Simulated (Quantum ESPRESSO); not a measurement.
# Titanium (P6_3/mmc): phonons by level of theory

How much do the vibrations of Titanium (P6_3/mmc) move from one level of theory to another?

Main program and level: Quantum ESPRESSO 7.5; DFT LDA, scalar-relativistic, plane waves, PseudoDojo norm-conserving pseudopotentials.

## (1) Starting point

It takes space group P6_3/mmc (No. 194, hexagonal). The conventional cell has a = 2.950 Å, b = 2.950 Å, c = 4.680 Å, α = 90.00°, β = 90.00°, γ = 120.00°. Nearest to Ti lie 12 Ti at 2.89 to 2.95 Å.

## (2) A probe with smearing

A cheap run with smearing and empty bands tells whether the crystal has a gap, which decides between fixed occupations and smearing later on.

Input file probe.in:

```
&CONTROL
  calculation = 'scf'
  prefix      = 'x'
  outdir      = './tmp'
  pseudo_dir  = './pseudo'
  tprnfor     = .true.
  tstress     = .true.
  verbosity   = 'high'
/
&SYSTEM
  ibrav       = 4
  celldm(1)   = 5.57469207
  celldm(3)   = 1.58644068
  nat         = 2
  ntyp        = 1
  ecutwfc     = 84.0
  occupations = 'smearing'
  smearing    = 'gaussian'
  degauss     = 0.01
/
&ELECTRONS
  conv_thr         = 1.0d-07
  mixing_beta      = 0.7
  electron_maxstep = 100
/
ATOMIC_SPECIES
 Ti     47.8670  Ti.upf
ATOMIC_POSITIONS crystal
 Ti     0.333333333   0.666666667   0.250000000
 Ti     0.666666667   0.333333333   0.750000000
K_POINTS automatic
 9 9 4 0 0 0
```

Command:

```sh
$ OMP_NUM_THREADS=1 mpirun -n 4 pw.x -nk 4 -in probe.in > probe.out
```

Log:

```text
[banners, grids, parts of the stress and lines that vanish by symmetry left out]
Program PWSCF v.7.5
     bravais-lattice index     =            4
     lattice parameter (alat)  =       5.5747  a.u.
[...]
kinetic-energy cutoff     =      84.0000  Ry
     charge density cutoff     =     336.0000  Ry
     scf convergence threshold =      1.0E-07
[...]
Exchange-correlation= SLA  PW   NOGX NOGC
                           (   1   4   0   0   0   0   0)
[...]
24 Sym. Ops., with inversion, found (12 have fractional translation)
[...]
(     0          1          0      )
                  (     0          0          1      )
[...]
(  0.0000000  1.0000000  0.0000000 )
                  (  0.0000000  0.0000000  1.0000000 )
[...]
(     0         -1          0      )       (  0.0000000 )
[...]
(  0.0000000  0.0000000  1.0000000 )
[...]
(    -1          0          0      )
                  (     0          0          1      )
[...]
( -0.8660254 -0.5000000  0.0000000 )
                  (  0.0000000  0.0000000  1.0000000 )
[...]
number of k points=    36  Gaussian smearing, width (Ry)=  0.0100
[...]
End of self-consistent calculation
[...]
the Fermi energy is    12.8327 ev
!    total energy              =    -237.37610936 Ry
[...]
convergence has been achieved in   8 iterations
[...]
atom    1 type  1   force =     0.00000000    0.00000000    0.00000000
     atom    2 type  1   force =     0.00000000    0.00000000    0.00000000
[...]
Total force =     0.000000     Total SCF correction =     0.000000
[...]
total   stress  (Ry/bohr**3)                   (kbar)     P=      -98.79
[...]
XML data file, charge density, pseudopotentials, collected wavefunctions

   JOB DONE.
```

It took 40 s on 4 MPI ranks of Intel Xeon at 2.50GHz (Skylake/Cascade Lake), shared host.

Numbers from this step:

```yaml
volume_per_atom: 17.64 Å³
pressure: -9.879 GPa
gap_on_the_k_mesh: 0 eV
```

No gap opens on this mesh, so smearing is kept; the start stands at -9.9 GPa.

## (3) Relaxation

The relaxation runs at a cutoff a fifth above that of the response, since stress converges more slowly with the basis than frequencies do. Forces and stress are brought to rest with tight thresholds.

Input file relax.in:

```
&CONTROL
  calculation   = 'vc-relax'
  prefix        = 'x'
  outdir        = './tmp'
  pseudo_dir    = './pseudo'
  tprnfor       = .true.
  tstress       = .true.
  forc_conv_thr = 2.0d-05
  etot_conv_thr = 1.0d-07
  nstep         = 40
/
&SYSTEM
  ibrav       = 4
  celldm(1)   = 5.57469207
  celldm(3)   = 1.58644068
  nat         = 2
  ntyp        = 1
  ecutwfc     = 101
  occupations = 'smearing'
  smearing    = 'mv'
  degauss     = 0.02
/
&ELECTRONS
  conv_thr         = 1.0d-11
  mixing_beta      = 0.7
  electron_maxstep = 100
/
&IONS
/
&CELL
  press_conv_thr = 0.2
/
ATOMIC_SPECIES
 Ti     47.8670  Ti.upf
ATOMIC_POSITIONS crystal
 Ti     0.333333333   0.666666667   0.250000000
 Ti     0.666666667   0.333333333   0.750000000
K_POINTS automatic
 15 15 8 0 0 0
```

Command:

```sh
$ OMP_NUM_THREADS=1 mpirun -n 4 pw.x -nk 4 -in relax.in > relax.out
```

Log:

```text
[banners, grids, parts of the stress and lines that vanish by symmetry left out]
[banner, memory and clock lines left out]
Program PWSCF v.7.5

[...]
kinetic-energy cutoff     =     101.0000  Ry
     charge density cutoff     =     404.0000  Ry
     scf convergence threshold =      1.0E-11
[...]
energy convergence thresh.=      1.0E-07
     force convergence thresh. =      2.0E-05
     press convergence thresh. =      2.0E-01
     Exchange-correlation= SLA  PW   NOGX NOGC
                           (   1   4   0   0   0   0   0)
[...]
24 Sym. Ops., with inversion, found (12 have fractional translation)
[...]
number of k points=   135  Marzari-Vanderbilt smearing, width (Ry)=  0.0200
[...]
End of self-consistent calculation
[...]
the Fermi energy is    12.8332 ev
!    total energy              =    -237.37506578 Ry
[...]
convergence has been achieved in  13 iterations
[...]
atom    1 type  1   force =     0.00000000    0.00000000    0.00000000
     atom    2 type  1   force =     0.00000000   -0.00000000    0.00000000
     Total force =     0.000000     Total SCF correction =     0.000000
[...]
total   stress  (Ry/bohr**3)                   (kbar)     P=      -98.06
[...]
number of bfgs steps    =   0
[...]
CELL_PARAMETERS (alat=  5.57469207)
[...]
ATOMIC_POSITIONS (crystal)
Ti               0.3333333330        0.6666666670        0.2500000000
Ti               0.6666666670        0.3333333330        0.7500000000
[...]
New effective cutoffs (rho, wfc):  418.20  104.62
[...]
End of self-consistent calculation
[...]
the Fermi energy is    13.6358 ev
!    total energy              =    -237.38094505 Ry
[...]
convergence has been achieved in   9 iterations
[...]
atom    1 type  1   force =     0.00000000    0.00000000   -0.00000000
     atom    2 type  1   force =    -0.00000000   -0.00000000    0.00000000
     Total force =     0.000000     Total SCF correction =     0.000000
[...]
total   stress  (Ry/bohr**3)                   (kbar)     P=      -47.49
[...]
number of bfgs steps    =   1
[...]
CELL_PARAMETERS (alat=  5.57469207)
[...]
ATOMIC_POSITIONS (crystal)
Ti               0.3333333330        0.6666666670        0.2500000000
Ti               0.6666666670        0.3333333330        0.7500000000
[...]
New effective cutoffs (rho, wfc):  431.63  108.03
[...]
End of self-consistent calculation
[...]
the Fermi energy is    14.3854 ev
!    total energy              =    -237.38240517 Ry
[...]
convergence has been achieved in  10 iterations
[...]
atom    1 type  1   force =     0.00000000    0.00000000   -0.00000000
     atom    2 type  1   force =    -0.00000000   -0.00000000    0.00000000
     Total force =     0.000000     Total SCF correction =     0.000000
[...]
total   stress  (Ry/bohr**3)                   (kbar)     P=        6.49
[...]
number of bfgs steps    =   2
[...]
CELL_PARAMETERS (alat=  5.57469207)
[...]
ATOMIC_POSITIONS (crystal)
[...]
New effective cutoffs (rho, wfc):  430.14  107.66
[...]
End of self-consistent calculation
[...]
the Fermi energy is    14.2960 ev
!    total energy              =    -237.38242931 Ry
[...]
total   stress  (Ry/bohr**3)                   (kbar)     P=       -0.01
[...]
number of bfgs steps    =   4
[...]
CELL_PARAMETERS (alat=  5.57469207)
[...]
ATOMIC_POSITIONS (crystal)
[...]
New effective cutoffs (rho, wfc):  430.45  107.75
[...]
the Fermi energy is    14.3015 ev
!    total energy              =    -237.38242983 Ry
[...]
convergence has been achieved in   5 iterations
[...]
atom    1 type  1   force =    -0.00000000   -0.00000000    0.00000000
     atom    2 type  1   force =     0.00000000    0.00000000   -0.00000000
     Total force =     0.000000     Total SCF correction =     0.000000
[...]
total   stress  (Ry/bohr**3)                   (kbar)     P=        0.11
[...]
number of bfgs steps    =   5
[...]
CELL_PARAMETERS (alat=  5.57469207)
[...]
ATOMIC_POSITIONS (crystal)
[...]
New effective cutoffs (rho, wfc):  430.68  107.83
[...]
the Fermi energy is    14.3014 ev
!    total energy              =    -237.38243002 Ry
[...]
convergence has been achieved in   5 iterations
[...]
atom    1 type  1   force =     0.00000000    0.00000000   -0.00000000
     atom    2 type  1   force =    -0.00000000   -0.00000000    0.00000000
     Total force =     0.000000     Total SCF correction =     0.000000
[...]
total   stress  (Ry/bohr**3)                   (kbar)     P=        0.12
[...]
number of bfgs steps    =   6
[...]
CELL_PARAMETERS (alat=  5.57469207)
[...]
ATOMIC_POSITIONS (crystal)
[...]
New effective cutoffs (rho, wfc):  430.69  107.83
[...]
End of self-consistent calculation
[...]
the Fermi energy is    14.3004 ev
!    total energy              =    -237.38243003 Ry
[...]
convergence has been achieved in   4 iterations
[...]
atom    1 type  1   force =    -0.00000000   -0.00000000    0.00000000
     atom    2 type  1   force =     0.00000000    0.00000000   -0.00000000
     Total force =     0.000000     Total SCF correction =     0.000000
[...]
total   stress  (Ry/bohr**3)                   (kbar)     P=        0.04
[...]
bfgs converged in   8 scf cycles and   7 bfgs steps
[...]
End of BFGS Geometry Optimization
     Final enthalpy           =    -237.3824300296 Ry
     File ./tmp/x.bfgs deleted, as requested
[...]
CELL_PARAMETERS (alat=  5.57469207)
[...]
ATOMIC_POSITIONS (crystal)
Ti               0.3333333330        0.6666666670        0.2500000000
Ti               0.6666666670        0.3333333330        0.7500000000
[...]
Final scf calculation at the relaxed structure.
[...]
kinetic-energy cutoff     =     101.0000  Ry
     charge density cutoff     =     404.0000  Ry
     scf convergence threshold =      1.0E-13
[...]
press convergence thresh. =      2.0E-01
     Exchange-correlation= SLA  PW   NOGX NOGC
                           (   1   4   0   0   0   0   0)
[...]
24 Sym. Ops., with inversion, found (12 have fractional translation)
[...]
number of k points=   135  Marzari-Vanderbilt smearing, width (Ry)=  0.0200
[...]
c_bands:  1 eigenvalues not converged
     c_bands:  1 eigenvalues not converged
     c_bands:  1 eigenvalues not converged
     c_bands:  2 eigenvalues not converged
[...]
c_bands:  1 eigenvalues not converged
     c_bands:  1 eigenvalues not converged
[...]
End of self-consistent calculation
[...]
the Fermi energy is    14.3004 ev
!    total energy              =    -237.38241993 Ry
[...]
convergence has been achieved in  21 iterations
[...]
atom    1 type  1   force =    -0.00000000   -0.00000000    0.00000000
     atom    2 type  1   force =     0.00000000    0.00000000   -0.00000000
     Total force =     0.000000     Total SCF correction =     0.000000
[...]
total   stress  (Ry/bohr**3)                   (kbar)     P=        0.01
[...]
XML data file, charge density, pseudopotentials, collected wavefunctions
```

The job ended after 19 min (4 MPI ranks).

Step by step:

| step | energy less that of the first step (eV) | largest force (eV/Å) | pressure (GPa) | volume (Å³) |
| --- | --- | --- | --- | --- |
| 1 | 0.0000 | 0.0000 | -9.81 | 35.27 |
| 2 | -0.0800 | 0.0000 | -4.75 | 33.54 |
| 3 | -0.0999 | 0.0000 | 0.65 | 32.06 |
| 4 | -0.1002 | 0.0000 | -0.03 | 32.23 |
| 5 | -0.1002 | 0.0000 | 0.00 | 32.22 |
| 6 | -0.1002 | 0.0000 | 0.01 | 32.22 |
| 7 | -0.1002 | 0.0000 | 0.01 | 32.22 |
| 8 | -0.1002 | 0.0000 | 0.00 | 32.22 |
| 9 | -0.1001 | 0.0000 | 0.00 | 32.22 |

| conventional cell, symmetrised | before | after | change |
| --- | --- | --- | --- |
| a (Å) | 2.950 | 2.866 | -2.8 % |
| b (Å) | 2.950 | 2.866 | -2.8 % |
| c (Å) | 4.680 | 4.529 | -3.2 % |
| volume (Å³/atom) | 17.64 | 16.11 | -8.7 % |

Final coordinates:

```xyz
2
Lattice="2.8660 0.0000 0.0000 -1.4330 2.4820 0.0000 0.0000 0.0000 4.5293" Properties=species:S:1:pos:R:3 pbc="T T T"
Ti    0.0000    1.6547    1.1323
Ti    1.4330    0.8273    3.3970
```

The last row of the table of steps is pw.x's closing run on a basis chosen anew for the final cell, so its energy can jump.

Numbers from this step:

```
volume per atom : 16.11 Å³
pressure        : 0.001 GPa
```

The volume changes by -8.7 % from the cell with which this run began.

## (4) Ground state

Perturbation theory inherits every error of the wavefunctions, so the threshold is set near the limit of the arithmetic. Smearing stays on, as the first look found no gap above 0.3 eV.

Input file scf.in:

```
&CONTROL
  calculation = 'scf'
  prefix      = 'x'
  outdir      = './tmp'
  pseudo_dir  = './pseudo'
  tprnfor     = .true.
  tstress     = .true.
/
&SYSTEM
  ibrav       = 4
  celldm(1)   = 5.41597162
  celldm(3)   = 1.58034243
  nat         = 2
  ntyp        = 1
  ecutwfc     = 84.0
  occupations = 'smearing'
  smearing    = 'mv'
  degauss     = 0.02
/
&ELECTRONS
  conv_thr         = 1.0d-12
  mixing_beta      = 0.7
  electron_maxstep = 100
/
ATOMIC_SPECIES
 Ti     47.8670  Ti.upf
ATOMIC_POSITIONS crystal
 Ti     0.333333333   0.666666667   0.250000000
 Ti     0.666666667   0.333333333   0.750000000
K_POINTS automatic
 16 16 8 0 0 0
```

Command:

```sh
$ OMP_NUM_THREADS=1 mpirun -n 4 pw.x -nk 4 -in scf.in > scf.out
```

Log:

```text
[banners, grids, parts of the stress and lines that vanish by symmetry left out]
[banner, memory and clock lines left out]
Program PWSCF v.7.5

[...]
kinetic-energy cutoff     =      84.0000  Ry
     charge density cutoff     =     336.0000  Ry
     scf convergence threshold =      1.0E-12
[...]
Exchange-correlation= SLA  PW   NOGX NOGC
                           (   1   4   0   0   0   0   0)
[...]
24 Sym. Ops., with inversion, found (12 have fractional translation)
[...]
number of k points=   150  Marzari-Vanderbilt smearing, width (Ry)=  0.0200
[...]
End of self-consistent calculation
[...]
the Fermi energy is    14.2999 ev
!    total energy              =    -237.38237997 Ry
[...]
convergence has been achieved in  12 iterations
[...]
atom    1 type  1   force =     0.00000000    0.00000000    0.00000000
     atom    2 type  1   force =     0.00000000    0.00000000    0.00000000
     Total force =     0.000000     Total SCF correction =     0.000000
[...]
total   stress  (Ry/bohr**3)                   (kbar)     P=        0.09
[...]
XML data file, charge density, pseudopotentials, collected wavefunctions
```

Run time: 1.8 min. Hardware: 4 MPI ranks.

Read from the output:

```yaml
pressure: 0.009 GPa
```

The cell stands at 0.009 GPa, close enough for phonons.

(Part 1 of 4 ends here.)

[Host names and launcher messages were left out of these logs when they were recorded.]

[Logs are printed without paths, hosts, clocks, repeated set-up lines and the standing remarks that a program may print on its own settings, such as how far it seeks lower states.]

[Hosts, paths, dates, database ids (printed as entryN), source tags and the programs' standing remarks are cut or masked in the printed files.]
